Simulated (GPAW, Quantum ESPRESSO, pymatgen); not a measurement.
**CsAu: a ladder of relaxations against experiment**

The experiment: a structure determination of CsAu (Zeitschrift fuer Anorganische und Allgemeine Chemie 619 1095 1993; from the Crystallography Open Database) gives coordinates of symmetry Pm-3m and, in the standard setting, a = 4.2580 Å, at 293 K. The entry comes from a compilation or from a paper whose title names another subject. Of 1 other database entry left by a screen for date, conditions and known doubts (one for each paper, copies merged, outliers from papers on other subjects dropped), 1 agrees within 0.3 % on the edges; its volume differs by +0.3 %. The calculations give a static lattice, without the thermal and zero-point expansion that the measured cell holds, so a cell somewhat smaller than measured can be the better one. How near does each level of theory come, and at what cost?

Method: plane-wave DFT, scalar-relativistic, without spin-orbit coupling; levels PBEsol, LDA, vdW-DF-cx, rVV10, rev-vdW-DF2 and PBEsol-D3(BJ), program as each step says, in Quantum ESPRESSO 7.5.

This is a report of a sequence of runs, with most program output left out.

## (1) The structure

It takes space group Pm-3m (No. 221, cubic). The conventional cell has a = 4.258 Å, b = 4.258 Å, c = 4.258 Å, α = 90.00°, β = 90.00°, γ = 90.00°. Nearest to Cs lie 8 Au at 3.69 Å. Nearest to Au lie 8 Cs at 3.69 Å. Farther neighbours are not listed.

## (2) PBEsol, the base run (Quantum ESPRESSO, GBRV 1.5 ultrasoft)

The work starts with PBEsol at the base settings of this series. The cutoff is 544 eV.

File pw.in:

```
&control
  calculation = 'vc-relax'
  pseudo_dir = './'
  outdir = './tmp'
  disk_io = 'none'
  tstress = .true.
  tprnfor = .true.
  forc_conv_thr = 3.89e-04
  etot_conv_thr = 1.0e-4
  nstep = 60
/
&system
  ibrav = 0
  nat = 2
  ntyp = 2
  ecutwfc = 40
  ecutrho = 240
  occupations = 'smearing'
  smearing = 'fd'
  degauss = 0.00367
/
&electrons
  conv_thr = 1.0e-08
  mixing_beta = 0.4
  electron_maxstep = 120
/
&ions
/
&cell
  press_conv_thr = 0.15
/
ATOMIC_SPECIES
  Cs 132.905 cs_pbesol_v1.uspp.F.UPF
  Au 196.967 au_pbesol_v1.uspp.F.UPF
CELL_PARAMETERS angstrom
  4.25800000 0.00000000 0.00000000
  0.00000000 4.25800000 0.00000000
  0.00000000 0.00000000 4.25800000
ATOMIC_POSITIONS crystal
  Cs 0.50000000 0.50000000 0.50000000
  Au 0.00000000 0.00000000 0.00000000
K_POINTS automatic
  8 8 8 0 0 0
```

The run is started by

```bash
> OMP_NUM_THREADS=1 mpirun -n 4 pw.x -nk 4 -in pw.in > pw.x.log
```

It took 52 s on 4 MPI ranks of Arm Neoverse V2, shared host; peak memory 0.55 GiB.

Step by step:

```
step  energy less that of the first step (eV)  largest force (eV/Å)  volume (Å³)
   1                                   0.0000                0.0000        77.20
   2                                  -0.0019                0.0000        76.85
   3                                  -0.0045                0.0000        76.34
   4                                  -0.0081                0.0000        75.57
   5                                  -0.0123                0.0000        74.42
   6                                  -0.0161                0.0000        72.72
   7                                  -0.0168                0.0000        71.55
   8                                  -0.0168                0.0000        71.67
   9                                  -0.0168                0.0000        71.67
```

```
conventional cell, symmetrised  before  after  change
                         a (Å)   4.258  4.154  -2.4 %
                         b (Å)   4.258  4.154  -2.4 %
                         c (Å)   4.258  4.154  -2.4 %
              volume (Å³/atom)   38.60  35.84  -7.2 %
```

Final coordinates:

```
CELL_PARAMETERS angstrom
4.15389 0.00000 0.00000
0.00000 4.15389 0.00000
0.00000 0.00000 4.15389
ATOMIC_POSITIONS crystal
Cs 0.50000 0.50000 0.50000
Au 0.00000 0.00000 0.00000
```

Quantum ESPRESSO ends a cell relaxation with one calculation on a basis chosen anew, whose energy isn't comparable with those of the walk. The program keeps the symmetry of the start, so no distortion to lower symmetry was tested.

Conventional cell: a = 4.1539 Å (-2.45 %); volume 35.837 Å³ an atom.

PBEsol: volume error -7.2 %.

## (3) LDA

LDA binds too strongly as a rule, so it should give a small cell.

pw.in, as its differences from that of step 2:

```diff
@@ -32,4 +32,4 @@
 ATOMIC_SPECIES
-  Cs 132.905 cs_pbesol_v1.uspp.F.UPF
-  Au 196.967 au_pbesol_v1.uspp.F.UPF
+  Cs 132.905 cs_lda_v1.uspp.F.UPF
+  Au 196.967 au_lda_v1.uspp.F.UPF
 CELL_PARAMETERS angstrom
```

Elapsed: 47 s, on 4 MPI ranks; peak memory 0.55 GiB.

Conventional cell: a = 4.0324 Å (-5.30 %); volume 32.783 Å³ an atom.

LDA: volume error -15.1 %, against -7.2 % for PBEsol; the edges move by 2.93 % at most.

## (4) vdW-DF-cx

vdW-DF-cx is a nonlocal functional that holds dispersion in the density itself; it runs on the PBE potentials.

pw.in, as its differences from that of step 3:

```diff
@@ -20,2 +20,3 @@
   degauss = 0.00367
+  input_dft = 'vdw-df-cx'
 /
@@ -32,4 +33,4 @@
 ATOMIC_SPECIES
-  Cs 132.905 cs_lda_v1.uspp.F.UPF
-  Au 196.967 au_lda_v1.uspp.F.UPF
+  Cs 132.905 cs_pbe_v1.uspp.F.UPF
+  Au 196.967 au_pbe_v1.uspp.F.UPF
 CELL_PARAMETERS angstrom
```

Run time: 71 s. Hardware: 4 MPI ranks; peak memory 0.49 GiB; 4.7 min of CPU time.

Conventional cell: a = 4.1790 Å (-1.86 %); volume 36.490 Å³ an atom.

vdW-DF-cx: volume error -5.5 %, against -7.2 % for PBEsol; the edges move by 0.60 % at most.

## (5) rVV10

rVV10 joins a stiff exchange to a nonlocal correlation term; it runs on the PBE potentials.

pw.in, as its differences from that of step 4:

```diff
@@ -20,3 +20,3 @@
   degauss = 0.00367
-  input_dft = 'vdw-df-cx'
+  input_dft = 'rvv10'
 /
```

It took 50 s on 4 MPI ranks; peak memory 0.63 GiB; 3.3 min of CPU time.

Conventional cell: a = 4.2304 Å (-0.65 %); volume 37.854 Å³ an atom.

rVV10: volume error -1.9 %, against -7.2 % for PBEsol; the edges move by 1.84 % at most.

## (6) rev-vdW-DF2

rev-vdW-DF2 pairs the second vdW-DF kernel with a softer exchange; it runs on the PBE potentials.

pw.in, as its differences from that of step 5:

```diff
@@ -20,3 +20,3 @@
   degauss = 0.00367
-  input_dft = 'rvv10'
+  input_dft = 'vdw-df2-b86r'
 /
```

Run time: 62 s. Hardware: 4 MPI ranks; peak memory 0.58 GiB.

Conventional cell: a = 4.2440 Å (-0.33 %); volume 38.219 Å³ an atom.

rev-vdW-DF2: volume error -1.0 %, against -7.2 % for PBEsol; the edges move by 2.17 % at most.

## (7) PBEsol (QE, PseudoDojo)

Quantum ESPRESSO runs PBEsol again with another set of potentials, PseudoDojo 0.4.1 norm-conserving, and a cutoff of 1143 eV that wasn't tested.

pw.in, as its differences from that of step 6:

```diff
@@ -15,4 +15,4 @@
   ntyp = 2
-  ecutwfc = 40
-  ecutrho = 240
+  ecutwfc = 84
+  ecutrho = 336
   occupations = 'smearing'
@@ -20,3 +20,2 @@
   degauss = 0.00367
-  input_dft = 'vdw-df2-b86r'
 /
@@ -33,4 +32,4 @@
 ATOMIC_SPECIES
-  Cs 132.905 cs_pbe_v1.uspp.F.UPF
-  Au 196.967 au_pbe_v1.uspp.F.UPF
+  Cs 132.905 Cs.upf
+  Au 196.967 Au.upf
 CELL_PARAMETERS angstrom
```

It took 92 s on 4 MPI ranks; peak memory 0.39 GiB; 6.1 min of CPU time.

Conventional cell: a = 4.1547 Å (-2.43 %); volume 35.857 Å³ an atom.

PBEsol (QE, PseudoDojo): volume error -7.1 %, against -7.2 % for PBEsol; the edges move by 0.02 % at most.

## (8) PBEsol-D3(BJ)

A dispersion term is added to PBEsol, to see how much it pulls the cell in.

pw.in, as its differences from that of step 7:

```diff
@@ -15,4 +15,4 @@
   ntyp = 2
-  ecutwfc = 84
-  ecutrho = 336
+  ecutwfc = 40
+  ecutrho = 240
   occupations = 'smearing'
@@ -20,2 +20,5 @@
   degauss = 0.00367
+  vdw_corr = 'dft-d3'
+  dftd3_version = 4
+  dftd3_threebody = .false.
 /
@@ -32,4 +35,4 @@
 ATOMIC_SPECIES
-  Cs 132.905 Cs.upf
-  Au 196.967 Au.upf
+  Cs 132.905 cs_pbesol_v1.uspp.F.UPF
+  Au 196.967 au_pbesol_v1.uspp.F.UPF
 CELL_PARAMETERS angstrom
```

Elapsed: 52 s, on 4 MPI ranks; peak memory 0.56 GiB.

Conventional cell: a = 4.0156 Å (-5.69 %); volume 32.376 Å³ an atom.

PBEsol-D3(BJ): volume error -16.1 %, against -7.2 % for PBEsol; the edges move by 3.33 % at most.

## (9) Side by side

```
                    run  Δa (%)  ΔV (%)  wall time
                 PBEsol   -2.45    -7.2       52 s
                    LDA   -5.30   -15.1       47 s
              vdW-DF-cx   -1.86    -5.5       71 s
                  rVV10   -0.65    -1.9       50 s
            rev-vdW-DF2   -0.33    -1.0       62 s
PBEsol (QE, PseudoDojo)   -2.43    -7.1       92 s
          PBEsol-D3(BJ)   -5.69   -16.1       52 s
```

Quantum ESPRESSO times are on 4 MPI ranks of Arm Neoverse V2, shared host.

## (10) What came out

```json
{"measured volume": "38.600 Å³ an atom", "range over the levels shown, base settings": "-16.1 to -1.0 %", "a, rev-vdW-DF2": "4.2440 Å (measured 4.2580 Å)"}
```

**Reading.** Among the levels shown here at base settings, second runs of a level in another program or with other potentials apart, nearest the measured volume is rev-vdW-DF2 (-1.0 %) and furthest PBEsol-D3(BJ) (-16.1 %). Thermal and zero-point motion add to the measured volume, from a few tenths of a percent in stiff or open networks to a few percent in soft salts, soft metals and crystals of the lightest elements, and a static lattice lacks it, so the fair target lies somewhat below the measured value, by an amount that wasn't calculated. The other entries differ from the reference by up to 0.3 % in volume. The order among levels that lie close together is therefore not settled, and convergence was looked at for the base level at most. PBEsol adds 7.9 points of volume to LDA, and both lie below the measurement. Dispersion changes the volume by -9.0 points in PBEsol-D3(BJ). PBEsol (QE, PseudoDojo) lands +0.1 points from the PBEsol run with GBRV potentials; its own cutoff and mesh weren't tested. No run shown here has spin-orbit coupling, which can matter for elements this heavy. Among the Quantum ESPRESSO levels shown, wall times run from 47 s (LDA) to 71 s (vdW-DF-cx); they depend on the number of relaxation steps and on a shared host as well as on the functional. The series held 9 more runs that this account leaves out, of which 2 used unsound settings on purpose. Their results may lie outside the ranges given here.

[Logs are printed without paths, hosts, clocks, repeated set-up lines and the standing remarks that a program may print on its own settings, such as how far it seeks lower states.]

[Hosts, paths, dates, database ids (printed as entryN), source tags and the programs' standing remarks are cut or masked in the printed files.]

[Quantum ESPRESSO's closing line is left out.]
